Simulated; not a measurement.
## Sensitivity of the G0W0 gap of SiO2 (Stishovite)

A base run on SiO2 (Stishovite), then changed inputs.

Method: G0W0 on PBE, plane waves, PAW.

## 1. The starting structure

The structure is tetragonal, space group P4_2/mnm (No. 136). Conventional cell: a = 4.177 Å, b = 4.177 Å, c = 2.665 Å, α = 90.00°, β = 90.00°, γ = 90.00°. Nearest to Si lie 6 O at 1.76 to 1.81 Å. Nearest to O lie 3 Si at 1.76 to 1.81 Å. Farther neighbours and most contacts between anions are not listed.

The cell and positions come from the Crystallography Open Database and are kept as given unless a step says otherwise. The default PAW set here is soft_2. Its files were made with PBE.

## 2. The base run: 4×4×6 mesh, 60 empty bands, screening to 69 eV

G0W0 replaces the xc potential by the self-energy, built once from these orbitals. Only a window of levels is corrected, while the sums run over the empty bands that the input names.

Input file input.yaml:

```yaml
crystal:
  lattice:
    - [4.1773, 0.0, 0.0]
    - [0.0, 4.1773, 0.0]
    - [0.0, 0.0, 2.6652]
  atoms:
    - { symbol: Si, position: [0.0, 0.0, 0.0] }
    - { symbol: Si, position: [0.5, 0.5, 0.5] }
    - { symbol: O, position: [0.3059, 0.3059, 0.0] }
    - { symbol: O, position: [0.1941, 0.8059, 0.5] }
    - { symbol: O, position: [0.6941, 0.6941, 0.0] }
    - { symbol: O, position: [0.8059, 0.1941, 0.5] }
kpoints:
  mp_grid: { grid: [4, 4, 6] }
hamiltonian:
  xc: pbe
scf:
  occupations: { method: fixed }
gw:
  n_empty_bands: 60
  ecut_chi: 69
  qp_bands: [v2, c2]
  qp_kpoints: band_edges
  screening: { model: contour_deformation }
```

Command:

```console
dft run input.yaml --threads 3 --pin off --max-ram 92160MiB --backend cuda --events-out ev --progress --plain --runs-dir out --devices 1 --max-vram 13GiB
```

Numbers of over 12 decimals in the logs are rounded to 6 here.

The log of the run:

```text
GPUs: using 1 of 1 available (devices: 1).
Engine: dft, x86_64-unknown-linux-gnu
Pseudopotentials: kind: paw
Pseudopotential: Si, paw, valence charge 4, recommended cutoff 420 eV (normal), Si.paw
Pseudopotential: O, paw, valence charge 6, recommended cutoff 420 eV (normal), O.paw
Functional definition: PBE
  parameter kappa = 0.804
  parameter beta = 0.066725
  exchange = pbe_x(kappa = kappa, mu = beta*pi^2/3)
  correlation = pbe_c(beta = beta)
device memory: the entry about to start is reckoned to put 0.6 GiB on a device that reports 48.8 GiB free (of which the cap on the GPU budget leaves the run 13.0 GiB)
GPU FFT provider: cuFFT
GPU libraries: cuBLAS 13.8.2, cuFFT 12.4.0, cuSOLVER 12.3.4
Crystal: 6 atoms, lattice volume = 46.507 Å³
Basis set: ecut = 420 eV, 913 PW (Γ)
Bands: 22, of which v1, the nominal top of the filled ones, is band 16 counted from 1 (15 counted from 0)
Symmetry: 16 space group operations
Space group: P42/mnm (ITA 136), of the structure as read, at distance tolerance 3.6e-5 Å
k-points: 24 of 96
Non-local potential: Si, projectors of the file, l = 0: 2, l = 1: 2, l = 2: 2
Non-local potential: O, projectors of the file, l = 0: 2, l = 1: 2, l = 2: 1
PAW form: soft (Blöchl's): semilocal exchange-correlation on the pseudo side does not see the compensation charge
PAW one-centre angular grid: Si, 110 points (default); XC on 64 Gauss nodes
PAW one-centre angular grid: O, 110 points (default); XC on 64 Gauss nodes
Initial density: superposition of atomic densities (neutral atoms: chi_scale 0, normalization atom), corrected by the library's trained network
Initial wavefunctions: pseudopotential atomic-orbital guess
GPU buffer pool allocated for 16200 grid points (all kernels)
GPU transforms: local potential and band sums: pruned to the plane-wave sphere, on 27×27×18
Functional: x = pbe(κ = 0.804, μ = 0.219515), c = pbe(β = 0.066725)
SCF iter   1: F=—  HF=-3546.960165 eV  |F-HF|=—  |Δ(HF+E_count)|=         —  Δρ=3.22e-3  dr2=1.73e-3  ethr=1.77e-3  ⟨swp⟩=4.2  Hψ=2502  notcnv=0  defer=94
preconditioner: auto → none  [insulator: Δε(μ)=5.641 eV  Ē_g=18.848 eV  n_scr=10 (ndim 8)  ℏωp=30.8 eV  f_vac=0.000  ε∞_Penn≈3.7]
SCF iter   2: F=—  HF=-3546.960659 eV  |F-HF|=—  |Δ(HF+E_count)|=   4.95e-4  Δρ=1.43e-3  dr2=2.61e-4  ethr=5.39e-6  ⟨swp⟩=2.4  Hψ=1140  notcnv=0  defer=96
SCF iter   3: F=—  HF=-3546.960780 eV  |F-HF|=—  |Δ(HF+E_count)|=   1.20e-4  Δρ=6.03e-4  dr2=4.34e-5  ethr=8.16e-7  ⟨swp⟩=2.1  Hψ=794  notcnv=0  defer=96
SCF iter   4: F=—  HF=-3546.960824 eV  |F-HF|=—  |Δ(HF+E_count)|=   4.47e-5  Δρ=6.15e-5  dr2=5.07e-7  ethr=1.36e-7  ⟨swp⟩=2.0  Hψ=863  notcnv=0  defer=88
iter 5 did not close the SCF: its close was put off for the readings that it lacked (scf_convergence_deferred on its scf_iter line)
[...]
E_band       = 67.134350
  E_kinetic    = 816.382400
  E_local      = -1217.962857  (includes V_loc(G=0)·N_el)
  E_nonlocal   = 236.765259
  E_hartree    = 432.623917
  E_xc         = -412.517689
  E_vxc        = -480.379695  (∫ρ·V_xc dr)
  E_paw        = -1662.071439  (= ΣΔE_a)
  E_vpaw       = -152.928590  (= ΣTr[D̂ρ^β])
  E_aug_tail   = 0.010138  (compensation charges beyond the density's cutoff)
  E_ewald      = -1740.190554
  E_smearing   = -0.000000  (= −TS)
  E_closure    = -0.000000  (closes the sum)
  Σ components = -3546.960825   (vs F -3546.960825, Δ=0.00e0)
--- Band table (eV; the first three rows and the last of 24) ---
  k-point 0: bands = [... 12 lower, 8.1107, 9.7315, 9.7315, 10.6142, 16.2519, 17.3547, 19.1612, 19.1612, ... 2 higher]
  k-point 1: bands = [... 12 lower, 6.9801, 9.4549, 9.4549, 10.2726, 17.3957, 19.1473, 20.6371, 20.6371, ... 2 higher]
  k-point 2: bands = [... 12 lower, 5.8998, 8.6345, 8.6345, 9.1846, 18.6231, 20.9933, 21.4511, 22.9801, ... 2 higher]
  k-point 23: bands = [... 12 lower, 8.8528, 8.8528, 9.0545, 9.0545, 17.8307, 17.8307, 21.6732, 21.6732, ... 2 higher]
--- G₀W₀: contour deformation, 5 samples at zero and on the imaginary axis and 2 off it, 96 q-points, 60 empty bands' worth ---
  eigenvalues of the whole cell's RPA ε∞ on this k-mesh (on a slab, of 1 + 4πα/V) = 3.2742, 3.2742, 3.4442; static W/v taken at q = 0 is 0.300020
  gw.qp_kpoints: band_edges: 5 of 24 stored k-points solved, in 1 pass; an edge of the gap read off the rows below is read off those points alone
    valence top: of the k-points left out ik 5 came nearest to being solved in a further pass, in band 16 (counted from 1, as in the quasiparticle table): it holds the edge there only if its correction is more favourable than any solved in that band by at least 0.597 eV; those differ by 0.385 eV
    conduction bottom: of the k-points left out ik 12 came nearest to being solved in a further pass, in band 17 (counted from 1, as in the quasiparticle table): it holds the edge there only if its correction is more favourable than any solved in that band by at least 1.176 eV; those differ by 0.271 eV
    ik  band        ε_KS         Σx   Σc(E_QP)       V_xc       Z   E_QP_lin       E_QP  E_QP is
     0    15      9.7315   -27.7896     4.8947   -22.0646  0.8221     8.8973     8.9013  root
     0    16     10.6142   -28.2681     5.1340   -22.2747  0.8201     9.7504     9.7547  root
     0    17     16.2519   -13.8161    -4.1917   -19.8111  0.8536    18.0695    18.0552  root
     0    18     17.3547    -7.7363    -4.2175   -13.5785  0.8649    18.9909    18.9794  root
     1    15      9.4549   -27.5872     4.9360   -21.7615  0.8210     8.5605     8.5652  root
     1    16     10.2726   -27.9537     5.1574   -21.8615  0.8193     9.3324     9.3377  root
     1    17     17.3957   -14.1527    -4.1983   -20.4250  0.8481    19.4900    19.4696  root
     1    18     19.1473    -9.3134    -4.3768   -15.6869  0.8537    21.1644    21.1441  root
[...]
23    15      9.0545   -27.4394     5.2921   -21.0266  0.8147     7.9254     7.9338  root
    23    16      9.0545   -27.4394     5.2921   -21.0266  0.8147     7.9254     7.9338  root
    23    17     17.8307   -11.7729    -4.2426   -18.0596  0.8541    19.8943    19.8748  root
    23    18     17.8307   -11.7729    -4.2426   -18.0596  0.8541    19.8943    19.8748  root
[key lines of the parts left out:]
SCF converged after 6 iterations
Free energy (F): -3546.960825 eV
Fermi energy:    10.614220 eV
```

Wall time 12 s (1 × NVIDIA H100 80GB HBM3 (shared by 6 runs) with 3 threads of AMD EPYC 7R13 (Zen 3), shared host); peak memory 0.99 GiB.

Reading the cycles: dr2 is the Hartree energy of the density residual (eV), the measure of convergence; HF is the Harris–Foulkes estimate of the energy, which meets the free energy F at convergence.

This step gave:

| Property | Result |
| --- | --- |
| bands summed | 76 |
| RPA ε∞ on this mesh (eigenvalues) | 3.274, 3.274, 3.444 |
| plane waves in the screening matrix | 67 |
| q-points in the mesh | 96 |
| G0W0 gap on the mesh | 8.301 eV |
| k of the valence top | 0, 0, 0 |
| k of the conduction bottom | 0, 0, 0 |
| starting gap on the mesh | 5.638 eV |
| Z at the valence top | 0.8201 |
| Z at the conduction bottom | 0.8536 |
| least direct G0W0 gap on the computed points | 8.301 eV |

The gap on the mesh goes from 5.64 eV to 8.30 eV, a correction of +2.66 eV. Between the two edge states, bare exchange in place of the xc potential would open the gap by 11.99 eV, and correlation takes back 9.33 eV.

## 3. Variant: guard bands

input.yaml, as its differences from that of step 2:

```diff
@@ -19,4 +19,4 @@
 gw:
-  n_empty_bands: 60
-  ecut_chi: 69
+  n_empty_bands: 75
+  ecut_chi: 80
   qp_bands: [v2, c2]
@@ -24 +24,2 @@
   screening: { model: contour_deformation }
+  n_guard_bands: 12
```

The log of the run:

```text
GPUs: using 1 of 1 available (devices: 1).
[...]
GPU FFT provider: cuFFT
GPU libraries: cuBLAS 13.8.2, cuFFT 12.4.0, cuSOLVER 12.3.4
Crystal: 6 atoms, lattice volume = 46.507 Å³
Basis set: ecut = 420 eV, 913 PW (Γ)
Bands: 22, of which v1, the nominal top of the filled ones, is band 16 counted from 1 (15 counted from 0)
Symmetry: 16 space group operations
[...]
k-points: 24 of 96
[...]
GPU buffer pool allocated for 16200 grid points (all kernels)
[...]
SCF iter   1: F=—  HF=-3546.960165 eV  |F-HF|=—  |Δ(HF+E_count)|=         —  Δρ=3.22e-3  dr2=1.73e-3  ethr=1.77e-3  ⟨swp⟩=4.2  Hψ=2502  notcnv=0  defer=94
[...]
SCF iter   6: F=-3546.960825 eV  HF=-3546.960825 eV  |F-HF|=1.62e-10  |Δ(HF+E_count)|=   1.57e-8  Δρ=8.61e-7  dr2=1.01e-10  ethr=3.47e-11  ⟨swp⟩=6.9  Hψ=2369  notcnv=0
SCF 1 converged in 6 iterations: F = -3546.960825 eV  dr2 = 1.01e-10
[...]
NSCF: frozen V_eff on 24 k-points, pencils in batches of 32, up to order 88
[...]
NSCF: frozen V_eff on 24 k-points
G₀W₀ screening: q 1/24
[... further progress lines ...]
SCF converged after 6 iterations
Free energy (F): -3546.960825 eV
[...]
Internal energy: -3546.960825 eV  (E = F + TS)
E sigma→0 (E₀):  -3546.960825 eV
Fermi energy:    10.614220 eV
[...]
--- Band table (eV; the first three rows and the last of 24) ---
  k-point 0: bands = [... 12 lower, 8.1107, 9.7315, 9.7315, 10.6142, 16.2519, 17.3547, 19.1612, 19.1612, ... 2 higher]
  k-point 1: bands = [... 12 lower, 6.9801, 9.4549, 9.4549, 10.2726, 17.3957, 19.1473, 20.6371, 20.6371, ... 2 higher]
  k-point 2: bands = [... 12 lower, 5.8998, 8.6345, 8.6345, 9.1846, 18.6231, 20.9933, 21.4511, 22.9801, ... 2 higher]
  k-point 23: bands = [... 12 lower, 8.8528, 8.8528, 9.0545, 9.0545, 17.8307, 17.8307, 21.6732, 21.6732, ... 2 higher]
[...]
bands read: the sum over 91 bands ends inside a degenerate multiplet in 15 slots, whose members it reads at an even weight; the widest, k=0: bands 91 to 92 (counted from 1) at 1/2 each
[...]
0    15      9.7315   -27.7896     4.8449   -22.0646  0.8200     8.8470     8.8514  root
     0    16     10.6142   -28.2681     5.0912   -22.2747  0.8179     9.7072     9.7120  root
     0    17     16.2519   -13.8161    -4.2380   -19.8111  0.8518    18.0224    18.0090  root
     0    18     17.3547    -7.7363    -4.3179   -13.5785  0.8638    18.8890    18.8789  root
     1    15      9.4549   -27.5872     4.8855   -21.7615  0.8190     8.5096     8.5148  root
     1    16     10.2726   -27.9537     5.1148   -21.8615  0.8172     9.2893     9.2951  root
     1    17     17.3957   -14.1527    -4.2605   -20.4250  0.8462    19.4265    19.4075  root
     1    18     19.1473    -9.3134    -4.4848   -15.6869  0.8521    21.0541    21.0360  root
[...]
23    15      9.0545   -27.4394     5.2470   -21.0266  0.8130     7.8797     7.8887  root
    23    16      9.0545   -27.4394     5.2470   -21.0266  0.8130     7.8797     7.8887  root
    23    17     17.8307   -11.7729    -4.3274   -18.0596  0.8525    19.8078    19.7900  root
    23    18     17.8307   -11.7729    -4.3274   -18.0596  0.8525    19.8078    19.7900  root
```

It took 14 s on 1 × NVIDIA H100 80GB HBM3 (shared by 6 runs) with 3 threads; peak memory 1 GiB; 9.4 s of CPU time.

The G0W0 gap on the mesh is 8.297 eV.

Against the base:

```
              setting  base  variant
          empty bands    60       75
screening cutoff (eV)    69       80
        n guard bands     -       12
```

```
                                    quantity  variant   base
                    starting gap on the mesh    5.638  5.638
                        G0W0 gap on the mesh    8.297  8.301
least direct G0W0 gap on the computed points    8.297  8.301
                        Z at the valence top    0.818  0.820
                  Z at the conduction bottom    0.852  0.854
```

## 4. Outcome

```json
{
  "base": "8.30 eV, 12 s",
  "guard bands": "8.30 eV, 14 s"
}
```

In words: Guard bands: the gap moves by −0.004 eV. The variant differs from the base in empty bands, screening cutoff and n guard bands together, so the change can't be laid to one of them. All runs here use a coarse mesh and modest cutoffs; they test settings and are not final values. The 4×4×6 mesh is coarse for this cell (its supercell is 16 Å along the shortest edge). The RPA ε∞ on it, from the PBE start, is 3.27 and 3.44; such meshes misread the long-range screening, most where the gap is narrow.

[Paths, hosts, dates, memory and timing lines, banners, echoed tables and standing remarks are left out of the program output.]

[Logs are printed without paths, hosts, clocks, repeated set-up lines and the standing remarks that a program may print on its own settings, such as how far it seeks lower states.]

[Runs of the session that timed out or met a known fault of the program may be left out.]

[Cells called generated may have been cut or substituted from an entry of the Crystallography Open Database or the Materials Project.]

[Hosts, paths, dates, database ids (printed as entryN), source tags and the programs' standing remarks are cut or masked in the printed files.]
